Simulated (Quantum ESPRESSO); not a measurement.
# Carriers in BP, part 4 of 5

Wanted: the gap, valleys, effective masses and constant-relaxation-time transport of BP.

Quantum ESPRESSO 7.5; DFT LDA, scalar-relativistic, plane waves, GBRV ultrasoft pseudopotentials.

So far, gap on the ground-state mesh (eV): step 2 (a first look on a coarse mesh) 1.30; step 3 (ground state) 1.19.

### 6. Locating the extrema

An extremum need not lie on a mesh point. Small steps around each candidate give slope and curvature, and a Newton step moves towards the true extremum.

Input file bands.in:

```
 &control
  verbosity = 'high'
    calculation='bands',
    prefix='x',
    outdir='./tmp',
    pseudo_dir='./pseudo',
 /
 &system
  nbnd = 12
    ibrav=0,
    nat=2,
    ntyp=2,
    ecutwfc=40.0,
    ecutrho=240.0,
    occupations='fixed',
 /
 &electrons
  diago_full_acc = .true.
  diago_thr_init = 1.0d-9
    conv_thr=1.0d-12,
    mixing_beta=0.7,
    electron_maxstep=100,
 /
ATOMIC_SPECIES
 B      10.8100  B.upf
 P      30.9738  P.upf
CELL_PARAMETERS angstrom
     0.000000000    2.269000000    2.269000000
     2.269000000    0.000000000    2.269000000
     2.269000000    2.269000000    0.000000000
ATOMIC_POSITIONS crystal
 B      0.000000000   0.000000000   0.000000000
 P      0.250000000   0.250000000   0.250000000
K_POINTS crystal
 19
   0.000000000  0.409090909  0.409090909 1
   0.000000000  0.428773305  0.428773305 1
   0.019682396  0.409090909  0.428773305 1
   0.019682396  0.428773305  0.409090909 1
   0.013917555  0.423008464  0.436926020 1
  -0.013917555  0.423008464  0.409090909 1
   0.013917555  0.436926020  0.423008464 1
  -0.013917555  0.409090909  0.423008464 1
   0.027835111  0.423008464  0.423008464 1
   0.000000000  0.395173354  0.423008464 1
   0.000000000  0.389408514  0.389408514 1
  -0.019682396  0.409090909  0.389408514 1
  -0.019682396  0.389408514  0.409090909 1
  -0.013917555  0.395173354  0.381255798 1
   0.013917555  0.395173354  0.409090909 1
  -0.013917555  0.381255798  0.395173354 1
   0.013917555  0.409090909  0.395173354 1
  -0.027835111  0.395173354  0.395173354 1
   0.000000000  0.423008464  0.395173354 1
```

The run is started by

```bash
> OMP_NUM_THREADS=1 mpirun -n 4 pw.x -nk 4 -in bands.in > bands.out
```

Output:

```text
[banner, memory and clock lines left out]
Program PWSCF v.7.5

     Atomic positions and unit cell read from directory:
     ./tmp/x.save/

     Message from routine setup:
     using ibrav=0 with symmetry is DISCOURAGED, use correct ibrav instead

     G-vector sticks info

     bravais-lattice index     =            0
     lattice parameter (alat)  =       6.0638  a.u.
     unit-cell volume          =     157.6631 (a.u.)^3
     number of atoms/cell      =            2
     number of atomic types    =            2
     number of electrons       =         8.00
     number of Kohn-Sham states=           12
     kinetic-energy cutoff     =      40.0000  Ry
     charge density cutoff     =     240.0000  Ry
     Exchange-correlation=  SLA  PZ   NOGX NOGC
                           (   1   1   0   0   0   0   0)

     celldm(1)=   6.063849  celldm(2)=   0.000000  celldm(3)=   0.000000
     celldm(4)=   0.000000  celldm(5)=   0.000000  celldm(6)=   0.000000

     crystal axes: (cart. coord. in units of alat)
               a(1) = (   0.000000   0.707107   0.707107 )
               a(2) = (   0.707107   0.000000   0.707107 )
               a(3) = (   0.707107   0.707107   0.000000 )

     reciprocal axes: (cart. coord. in units 2 pi/alat)
               b(1) = ( -0.707107  0.707107  0.707107 )
               b(2) = (  0.707107 -0.707107  0.707107 )
               b(3) = (  0.707107  0.707107 -0.707107 )

     PseudoPot. # 1 for B  read from file:
     ./pseudo/B.upf
     Pseudo is Ultrasoft + core correction, Zval =  3.0
     Using radial grid of  781 points,  4 beta functions with:
                l(1) =   0
                l(2) =   0
                l(3) =   1
                l(4) =   1
     Q(r) pseudized with  8 coefficients,  rinner =    1.100   1.100   1.100

     PseudoPot. # 2 for P  read from file:
     ./pseudo/P.upf
     Pseudo is Ultrasoft + core correction, Zval =  5.0
     Using radial grid of  903 points,  6 beta functions with:
                l(1) =   0
                l(2) =   0
                l(3) =   1
                l(4) =   1
                l(5) =   2
                l(6) =   2
     Q(r) pseudized with  8 coefficients,  rinner =    1.300   1.300   1.300
                                                       1.300   1.300

     atomic species   valence    mass     pseudopotential
     B                 3.00    10.81000     B ( 1.00)
     P                 5.00    30.97380     P ( 1.00)

     24 Sym. Ops. (no inversion) found

   Cartesian axes

     site n.     atom                  positions (alat units)
         1        B      tau(   1) = (   0.0000000   0.0000000   0.0000000  )
         2        P      tau(   2) = (   0.3535534   0.3535534   0.3535534  )

   Crystallographic axes

     site n.     atom                  positions (cryst. coord.)
         1        B      tau(   1) = (  0.0000000  0.0000000  0.0000000  )
         2        P      tau(   2) = (  0.2500000  0.2500000  0.2500000  )

     number of k points=    19
                       cart. coord. in units 2pi/alat
        k(    1) = (   0.5785419  -0.0000000   0.0000000), wk =   0.1052632
        k(    2) = (   0.6063770  -0.0000000   0.0000000), wk =   0.1052632
        k(    3) = (   0.5785419   0.0278351   0.0000000), wk =   0.1052632
        k(    4) = (   0.5785419  -0.0000000   0.0278351), wk =   0.1052632
        k(    5) = (   0.5982243   0.0196824  -0.0000000), wk =   0.1052632
        k(    6) = (   0.5982243  -0.0196824  -0.0000000), wk =   0.1052632
        [...]

                       cryst. coord.
        k(    1) = (   0.0000000   0.4090909   0.4090909), wk =   0.1052632
        k(    2) = (   0.0000000   0.4287733   0.4287733), wk =   0.1052632
        k(    3) = (   0.0196824   0.4090909   0.4287733), wk =   0.1052632
        k(    4) = (   0.0196824   0.4287733   0.4090909), wk =   0.1052632
        k(    5) = (   0.0139176   0.4230085   0.4369260), wk =   0.1052632
        k(    6) = (  -0.0139176   0.4230085   0.4090909), wk =   0.1052632
        [...]

     Dense  grid:     9841 G-vectors     FFT dimensions: (  30,  30,  30)

     Smooth grid:     5329 G-vectors     FFT dimensions: (  25,  25,  25)

     Dynamical RAM for                 wfc:       0.12 MB

     Dynamical RAM for     wfc (w. buffer):       0.12 MB

     Dynamical RAM for           str. fact:       0.30 MB

     Dynamical RAM for           local pot:       0.00 MB

     Dynamical RAM for          nlocal pot:       0.27 MB

     Dynamical RAM for                qrad:       2.49 MB

     Dynamical RAM for          rho,v,vnew:       1.07 MB

     Dynamical RAM for           G-vectors:       0.60 MB

     Dynamical RAM for          h,s,v(r/c):       0.03 MB

     Dynamical RAM for          <psi|beta>:       0.00 MB

     Dynamical RAM for                 psi:       0.25 MB

     Dynamical RAM for                hpsi:       0.25 MB

     Dynamical RAM for                spsi:       0.25 MB

     Dynamical RAM for      wfcinit/wfcrot:       0.25 MB

     Dynamical RAM for           addusdens:       7.13 MB

     The potential is recalculated from file :
     ./tmp/x.save/charge-density

     Starting wfcs are    8 randomized atomic wfcs +    4 random wfcs

     Band Structure Calculation
     Davidson diagonalization with overlap

     Computing kpt #:     1  of     5 on this pool

     Computing kpt #:     2  of     5 on this pool

     Computing kpt #:     3  of     5 on this pool

     Computing kpt #:     4  of     5 on this pool

     Computing kpt #:     5  of     5 on this pool

     ethr =  1.00E-09,  avg # of iterations = 84.3

     End of band structure calculation

          k = 0.5785-0.0000 0.0000 (   676 PWs)   bands (ev):

    -2.6124   1.7984   5.0928   5.0928  10.1953  11.1827  20.0359  20.0359
    23.5144  24.7810  26.9892  27.7543

          k = 0.6064-0.0000 0.0000 (   676 PWs)   bands (ev):

    -2.2989   1.4007   5.0207   5.0207  10.2013  10.9810  20.3601  20.3601
    23.6950  25.0205  27.1386  27.4199

          k = 0.5785 0.0278 0.0000 (   673 PWs)   bands (ev):

    -2.6058   1.7979   5.0602   5.0753  10.2455  11.2269  19.9570  20.0354
    23.4942  24.7677  26.8430  27.7963

          k = 0.5785-0.0000 0.0278 (   673 PWs)   bands (ev):

    -2.6058   1.7979   5.0602   5.0753  10.2455  11.2269  19.9570  20.0354
    23.4942  24.7677  26.8430  27.7963

     [... levels at further points cut ...]
          k = 0.5785-0.0197 0.0197 (   672 PWs)   bands (ev):

    -2.6058   1.7979   5.0357   5.1004  10.2438  11.2282  19.9922  19.9998
    23.4946  24.7685  26.8477  27.7435

     XML data file, pseudopotentials, collected wavefunctions
```

Run time: 1.8 s. Hardware: 4 MPI ranks of Intel Xeon Platinum 8375C at 2.90GHz (Ice Lake), shared host; peak memory 0.08 GiB; 6.5 s of CPU time.

### 7. Search between mesh points

Input file bands.in:

```
 &control
  verbosity = 'high'
    calculation='bands',
    prefix='x',
    outdir='./tmp',
    pseudo_dir='./pseudo',
 /
 &system
  nbnd = 12
    ibrav=0,
    nat=2,
    ntyp=2,
    ecutwfc=40.0,
    ecutrho=240.0,
    occupations='fixed',
 /
 &electrons
  diago_full_acc = .true.
  diago_thr_init = 1.0d-9
    conv_thr=1.0d-12,
    mixing_beta=0.7,
    electron_maxstep=100,
 /
ATOMIC_SPECIES
 B      10.8100  B.upf
 P      30.9738  P.upf
CELL_PARAMETERS angstrom
     0.000000000    2.269000000    2.269000000
     2.269000000    0.000000000    2.269000000
     2.269000000    2.269000000    0.000000000
ATOMIC_POSITIONS crystal
 B      0.000000000   0.000000000   0.000000000
 P      0.250000000   0.250000000   0.250000000
K_POINTS crystal
 19
   0.000000000  0.412582379  0.412582379 1
   0.000000000  0.419143177  0.419143177 1
   0.006560799  0.412582379  0.419143177 1
   0.006560799  0.419143177  0.412582379 1
   0.004639185  0.417221564  0.421860749 1
  -0.004639185  0.417221564  0.412582379 1
   0.004639185  0.421860749  0.417221564 1
  -0.004639185  0.412582379  0.417221564 1
   0.009278370  0.417221564  0.417221564 1
   0.000000000  0.407943194  0.417221564 1
   0.000000000  0.406021580  0.406021580 1
  -0.006560799  0.412582379  0.406021580 1
  -0.006560799  0.406021580  0.412582379 1
  -0.004639185  0.407943194  0.403304008 1
   0.004639185  0.407943194  0.412582379 1
  -0.004639185  0.403304008  0.407943194 1
   0.004639185  0.412582379  0.407943194 1
  -0.009278370  0.407943194  0.407943194 1
   0.000000000  0.417221564  0.407943194 1
```

Output:

```text
[banner, memory and clock lines left out]
Program PWSCF v.7.5

     Atomic positions and unit cell read from directory:
     ./tmp/x.save/

     Message from routine setup:
     using ibrav=0 with symmetry is DISCOURAGED, use correct ibrav instead

     G-vector sticks info

     bravais-lattice index     =            0
     lattice parameter (alat)  =       6.0638  a.u.
     unit-cell volume          =     157.6631 (a.u.)^3
     number of atoms/cell      =            2
     number of atomic types    =            2
     number of electrons       =         8.00
[...]
23.6114  24.9071  27.0714  27.5796

          k = 0.5835 0.0093 0.0000 (   676 PWs)   bands (ev):

    -2.5555   1.7259   5.0751   5.0767  10.2007  11.1497  20.0878  20.0965
    23.5467  24.8238  26.9969  27.6981

          k = 0.5835 0.0000 0.0093 (   676 PWs)   bands (ev):

    -2.5555   1.7259   5.0751   5.0767  10.2007  11.1497  20.0878  20.0965
    23.5467  24.8238  26.9969  27.6981

     [... levels at further points cut ...]
          k = 0.5835-0.0066 0.0066 (   676 PWs)   bands (ev):

    -2.5555   1.7259   5.0722   5.0796  10.2006  11.1497  20.0917  20.0926
    23.5467  24.8238  26.9970  27.6922

     XML data file, pseudopotentials, collected wavefunctions
```

Wall time 1.8 s (4 MPI ranks); peak memory 0.09 GiB.

(Continued in part 5 of 5.)

[Launcher and loader lines and one remark on files are left out of these logs.]

[Logs are printed without paths, hosts, clocks, repeated set-up lines and the standing remarks that a program may print on its own settings, such as how far it seeks lower states.]

[Hosts, paths, dates, database ids (printed as entryN), source tags and the programs' standing remarks are cut or masked in the printed files.]
